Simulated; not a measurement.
## ZrCu (Pm-3m): the cell at rest

Task: relax ZrCu (Pm-3m) tightly.

Main program and level: unnamed code; DFT PBEsol, scalar-relativistic, plane waves, PAW; PAW set soft_1.

## Step 1: The starting structure

Symmetry: Pm-3m, No. 221, cubic system. Conventional cell: a = 3.253 Å, b = 3.253 Å, c = 3.253 Å, α = 90.00°, β = 90.00°, γ = 90.00°. Nearest to Zr lie 8 Cu at 2.82 Å. Nearest to Cu lie 8 Zr at 2.82 Å. Farther neighbours are not listed.

## Step 2: A coarse first look

A quick single point on a coarse mesh tells whether the cell has a gap and how far it is from rest, which sets the k mesh and smearing that follow.

Contents of input.yaml:

```yaml
crystal:
  lattice:
    - [3.25266425, 0.0, 0.0]
    - [0.0, 3.25266425, 0.0]
    - [0.0, 0.0, 3.25266425]
  atoms:
    - { symbol: Zr, position: [0.5, 0.5, 0.5] }
    - { symbol: Cu, position: [0.0, 0.0, 0.0] }
kpoints:
  mp_grid: { grid: [6, 6, 6] }
hamiltonian:
  xc: pbesol
  pseudopotentials: { kind: paw, paw: { folder: soft_1 }, xc_functional: pbe }
scf:
  occupations: { method: gaussian, width: 0.1 }
output:
  forces: true
  stress: true
  eigenvalues: true
```

On the command line:

```
$ dft run input.yaml --threads 4 --pin off --max-ram 10240MiB --backend cpu --events-out ev --progress --plain --runs-dir out
```

Numbers of over 12 decimals in the logs are rounded to 6 here.

The log of the run:

```text
Engine: dft, aarch64-unknown-linux-gnu
Pseudopotentials: kind: paw
Pseudopotential: Zr, paw, valence charge 12, recommended cutoff 420 eV (normal), soft_1/Zr.paw
Pseudopotential: Cu, paw, valence charge 19, recommended cutoff 420 eV (normal), soft_1/Cu.paw
Functional definition: PBEsol
  exchange = pbesol_x
  correlation = pbesol_c
Crystal: 2 atoms, lattice volume = 34.413 Å³
[...]
--- Band table (eV; the first three rows and the last of 20) ---
  k-point 0: bands = [... 12 lower, 11.9333, 11.9333, 14.8696, 14.8696, 18.9486, 18.9486, 18.9486, 21.8381]
  k-point 1: bands = [... 12 lower, 11.9179, 11.9668, 14.7608, 14.9251, 17.8029, 17.8029, 18.9172, 20.5255]
  k-point 2: bands = [... 12 lower, 11.8951, 12.0353, 14.1919, 14.4955, 16.4948, 16.4948, 18.8527, 19.9232]
  k-point 19: bands = [... 12 lower, 12.3805, 12.5372, 12.5372, 12.5372, 17.5413, 20.3358, 20.3358, 22.0660]
[key lines of the parts left out:]
SCF converged after 11 iterations
Free energy (F): -10717.661997 eV
Fermi energy:    14.932481 eV
P = ⅓ Tr σ = -3.0780 GPa (-30.780 kbar)
```

It took 0.54 s on 4 threads of Arm Neoverse V1, shared host; peak memory 0.35 GiB; 1.5 s of CPU time.

Numbers from this step:

| Quantity | Value |
| --- | --- |
| pressure | -3.078 GPa |
| volume per atom | 17.21 Å³ |
| gap on the k-mesh | 0 eV |

The coarse mesh shows no gap and a pressure of -3.1 GPa.

## Step 3: Bringing the structure to rest

The cell and atoms are relaxed, since residual forces and stress would shift the frequencies.

Changes to input.yaml since step 2:

```diff
@@ -9,3 +9,3 @@
 kpoints:
-  mp_grid: { grid: [6, 6, 6] }
+  mp_grid: { grid: [14, 14, 14] }
 hamiltonian:
@@ -19 +19,6 @@
   eigenvalues: true
+relax:
+  adjacent_minimum: "off"
+  f_tol: 0.005
+  max_steps: 80
+  cell: { stress_tol: 0.05 }
```

The log of the run:

```text
[...]
Crystal: 2 atoms, lattice volume = 34.413 Å³
Basis set: ecut = 420 eV, 691 PW (Γ), exchange–correlation on 48×48×48 points (8 copies of the dense FFT grid, shifted against one another)
Bands: 20, of which v1, the nominal top of the filled ones, is band 16 counted from 1 (15 counted from 0)
Symmetry: 48 space group operations
[...]
k-points: 120 of 2744
[...]
SCF iter   1: F=—  HF=-10729.529130 eV  |F-HF|=—  |Δ(HF+E_count)|=         —  Δρ=9.41e-1  dr2=2.51e2  ethr=3.10e-3  ⟨swp⟩=4.3  Hψ=9234  notcnv=0
[...]
SCF iter  11: F=-10717.663720 eV  HF=-10717.663720 eV  |F-HF|=7.64e-11  |Δ(HF+E_count)|=   2.48e-8  Δρ=9.49e-7  dr2=1.22e-10  ethr=3.23e-10  ⟨swp⟩=5.2  Hψ=9911  notcnv=0
the search or the solves at the SCF's close seem to have found levels that the self-consistency loop had missed (the run counts 1). By its estimate they hold under 1e-12 electrons; where the run keeps them, the occupations were computed again with them
SCF 1 converged in 11 iterations: F = -10717.663720 eV  dr2 = 1.22e-10
[...]
relax step   1: F+E_penalty+E_count = -10717.66371984 eV  Δ(F+E_penalty+E_count) = +0.000e0 eV  max|allowed force component| = 1.578e-30 eV/Å  Δτ_max = 0.0000 Å  P = -3.155 GPa  Ω = 34.413 Å³  (11 SCF iters, dr2 threshold 1.00e-7 eV, accepted)
Crystal: 2 atoms, lattice volume = 32.517 Å³
Basis set: ecut = 420 eV, 619 PW (Γ), exchange–correlation on 48×48×48 points (8 copies of the dense FFT grid, shifted against one another)
[...]
iter 1 solved again at ethr=9.49e-4 eV; its pass at ethr=3.10e-3 eV (dr2=2.94e-1 eV) is discarded
[...]
SCF iter   7: F=-10717.658969 eV  HF=-10717.658969 eV  |F-HF|=1.09e-9  |Δ(HF+E_count)|=   8.74e-8  Δρ=3.11e-6  dr2=2.35e-9  ethr=6.45e-10  ⟨swp⟩=4.3  Hψ=7670  notcnv=0
SCF 2 converged in 7 iterations: F = -10717.658969 eV  dr2 = 2.35e-9
relax step   2: F+E_penalty+E_count = -10717.65896937 eV  Δ(F+E_penalty+E_count) = +4.750e-3 eV  max|allowed force component| = 2.712e-30 eV/Å  Δτ_max = 0.0000 Å  P = +4.395 GPa  Ω = 32.517 Å³  energy of the carried Pulay correction = +4.049e-4 eV  (7 SCF iters, dr2 threshold 2.00e-7 eV, rejected (line search))
Crystal: 2 atoms, lattice volume = 33.594 Å³
[...]
SCF iter   8: F=-10717.672535 eV  HF=-10717.672535 eV  |F-HF|=7.28e-12  |Δ(HF+E_count)|=  1.46e-11  Δρ=9.21e-8  dr2=1.90e-12  ethr=1.00e-12  ⟨swp⟩=5.5  Hψ=10084  notcnv=0
SCF 3 converged in 8 iterations: F = -10717.672535 eV  dr2 = 1.90e-12
relax step   3: F+E_penalty+E_count = -10717.67253480 eV  Δ(F+E_penalty+E_count) = -8.815e-3 eV  max|allowed force component| = 1.341e-29 eV/Å  Δτ_max = 0.0000 Å  P = -0.164 GPa  Ω = 33.594 Å³  energy of the carried Pulay correction = +1.721e-4 eV  (8 SCF iters, accepted)
[...]
relax step   4: F+E_penalty+E_count = -10717.67256534 eV  Δ(F+E_penalty+E_count) = -3.054e-5 eV  max|allowed force component| = 1.565e-29 eV/Å  Δτ_max = 0.0000 Å  P = -0.002 GPa  Ω = 33.552 Å³  energy of the carried Pulay correction = +1.809e-4 eV  (6 SCF iters, dr2 threshold 6.76e-8 eV, accepted)
[...]
SCF iter   6: F=-10717.672381 eV  HF=-10717.672381 eV  |F-HF|=0.00e0  |Δ(HF+E_count)|=  1.82e-12  Δρ=1.74e-8  dr2=2.41e-14  ethr=1.00e-12  ⟨swp⟩=3.2  Hψ=8694  notcnv=0
SCF 5 converged in 6 iterations: F = -10717.672381 eV  dr2 = 2.41e-14
relax step   5: F+E_penalty+E_count = -10717.67238090 eV  Δ(F+E_penalty+E_count) = +1.844e-4 eV  max|allowed force component| = 1.118e-29 eV/Å  Δτ_max = 0.0000 Å  P = -0.000 GPa  Ω = 33.552 Å³  stress off target by 9.20e-5 GPa  SCF on the basis re-selected at this cell (its energy is not comparable with the rows above)  (6 SCF iters)
basis re-selected at this cell: Δ(F+E_penalty+E_count) = +1.844e-4 eV, ΔP = +0.002 GPa vs the last step (what re-selecting the basis moved, of the pressure what is left beyond the Pulay correction that the steps carried, after the strain that the cell walked since its last selection, with what the two solves' SCF thresholds leave and, on support functions, any second-order correction that the steps lacked; it is no m [...]
SCF converged after 6 iterations
Free energy (F): -10717.672381 eV
[...]
Internal energy: -10717.658732 eV  (E = F + TS)
E sigma→0 (E₀):  -10717.665556 eV
Entropy (-TS):   -0.013649 eV (-6.824 meV/atom)
Fermi energy:    15.428462 eV
[...]
--- Stress (GPa, compression-positive) ---
       -0.000092      -0.000000       0.000000
       -0.000000      -0.000092      -0.000000
        0.000000      -0.000000      -0.000092
  P = ⅓ Tr σ = -0.0001 GPa (-0.001 kbar)
--- Band table (eV; the first three rows and the last of 120) ---
  k-point 0: bands = [... 12 lower, 12.3461, 12.3461, 15.3458, 15.3458, 19.5502, 19.5502, 19.5502, 22.4269]
  k-point 1: bands = [... 12 lower, 12.3428, 12.3530, 15.3237, 15.3696, 19.2335, 19.2335, 19.5436, 22.0947]
  k-point 2: bands = [... 12 lower, 12.3342, 12.3724, 15.2589, 15.4083, 18.5816, 18.5816, 19.5248, 21.3640]
  k-point 119: bands = [... 12 lower, 12.8147, 12.9081, 12.9081, 12.9081, 18.0772, 20.9923, 20.9923, 22.7354]
--- Relaxed structure (4 steps of the walk, 3 accepted, 1 SCFs on fresh bases) ---
  F+E_penalty+E_count = -10717.67238090 eV   max|allowed force component| = 1.118e-29 eV/Å   (the final SCF, on the basis selected at the relaxed cell)
  cell:  # Å, volume = 33.5522 Å³
    - [3.225328, 0, 0]
    - [0, 3.225328, 0.0]
    - [0, 0.0, 3.225328]
  atoms:
    - { symbol: Zr, position: [0.500000, 0.500000, 0.500000] }
    - { symbol: Cu, position: [0, 0, 0] }
```

Run time: 7 s. Hardware: 4 threads; peak memory 0.46 GiB; 25 s of CPU time.

Step by step:

```csv
step,energy less that of the first step (eV),largest force component (eV/Å),pressure (GPa),volume (Å³)
1,0.0000,0.0000,-3.16,34.41
2,0.0048,0.0000,4.39,32.52
3,-0.0088,0.0000,-0.16,33.59
4,-0.0088,0.0000,0.00,33.55
5*,-0.0087,0.0000,0.00,33.55
```

Relaxation steps marked * repeat the geometry before them on a plane-wave basis chosen anew for their cell, so energy and pressure can jump there. Relaxation step 2 was tried and not accepted.

The run keeps the 48 symmetry operations that it works with, so distortions that break them were not tested.

```csv
"conventional cell, symmetrised",before,after,change
a (Å),3.253,3.225,-0.8 %
b (Å),3.253,3.225,-0.8 %
c (Å),3.253,3.225,-0.8 %
volume (Å³/atom),17.21,16.78,-2.5 %
```

Final coordinates:

```
Zr Cu
1.0
     3.22533    0.00000    0.00000
     0.00000    3.22533    0.00000
     0.00000    0.00000    3.22533
Zr Cu
1 1
Direct
  0.50000 0.50000 0.50000
  0.00000 0.00000 0.00000
```

This step gave:

| Item | Value |
| --- | --- |
| pressure | -9.20e-5 GPa |
| volume per atom | 16.78 Å³ |

In this step the volume went from 17.21 to 16.78 Å³/atom.

## Step 4: Tight relaxation

Phonons need a cell at rest on their own settings, so the relaxation is repeated with tight tolerances on forces and stress on the k mesh and occupations of the first response run.

input.yaml, the sections that differ from step 3:

```yaml
crystal:
  lattice:
    - [3.2253276261, 0.0, 0.0]
    - [0.0, 3.2253276261, 0.0]
    - [0.0, 0.0, 3.2253276261]
  atoms:
    - { symbol: Zr, position: [0.5, 0.5, 0.5] }
    - { symbol: Cu, position: [0.0, 0.0, 0.0] }
kpoints:
  mp_grid: { grid: [16, 16, 16] }
scf:
  occupations: { method: methfessel_paxton, width: 0.2 }
relax:
  adjacent_minimum: "off"
  f_tol: 0.001
  max_steps: 60
  cell: { stress_tol: 0.01 }
# hamiltonian, output: as in step 3
```

The log of the run:

```text
[...]
Crystal: 2 atoms, lattice volume = 33.552 Å³
Basis set: ecut = 420 eV, 691 PW (Γ), exchange–correlation on 48×48×48 points (8 copies of the dense FFT grid, shifted against one another)
Bands: 20, of which v1, the nominal top of the filled ones, is band 16 counted from 1 (15 counted from 0)
[... 1 set-up line as in the run before ...]
[...]
k-points: 165 of 4096
[...]
k-point 164: bands = [... 12 lower, 12.8185, 12.9126, 12.9126, 12.9126, 18.0806, 21.0036, 21.0036, 22.7431]
--- Relaxed structure (3 steps of the walk, 2 accepted, 1 SCFs on fresh bases) ---
[...]
cell:  # Å, volume = 33.5441 Å³
    - [3.225067, 0, 0]
    - [0, 3.225067, 0.0]
    - [0, 0.0, 3.225067]
  atoms:
    - { symbol: Zr, position: [0.5, 0.5, 0.5] }
    - { symbol: Cu, position: [0, 0, 0] }
[key lines of the parts left out:]
SCF converged after 6 iterations
Free energy (F): -10717.664836 eV
Fermi energy:    15.437585 eV
P = ⅓ Tr σ = -0.0000 GPa (-0.000 kbar)
```

The job ended after 7.1 s (4 threads; peak memory 0.48 GiB).

Little changed from the start: no atom moved by 0.005 Å and no cell edge by 0.1 %.

Numbers from this step:

- pressure: -3.31e-5 GPa
- volume per atom: 16.77 Å³

The forces vanish by symmetry and the pressure is 0.000 GPa, within the tolerances set. The cell now holds 16.77 Å³/atom.

## Step 5: Results

```yaml
space_group_after_relaxation_within_0p01_a: Pm-3m
lattice_constant_a: 3.225 Å
lattice_constant_b: 3.225 Å
lattice_constant_c: 3.225 Å
volume_per_atom: 16.8 Å³
```

The forces vanish by symmetry and the pressure is 0.000 GPa, within the tolerances set. The cell now holds 16.77 Å³/atom. The relaxation keeps the symmetry of its start, so it says nothing on stability against lower symmetry. The runs are without spin polarisation, although the cell has an odd electron count. The PAW files were made for PBE and serve the other functionals too.

[Logs are printed without paths, hosts, clocks, repeated set-up lines and the standing remarks that a program may print on its own settings, such as how far it seeks lower states.]

[Hosts, paths, dates, database ids (printed as entryN), source tags and the programs' standing remarks are cut or masked in the printed files.]
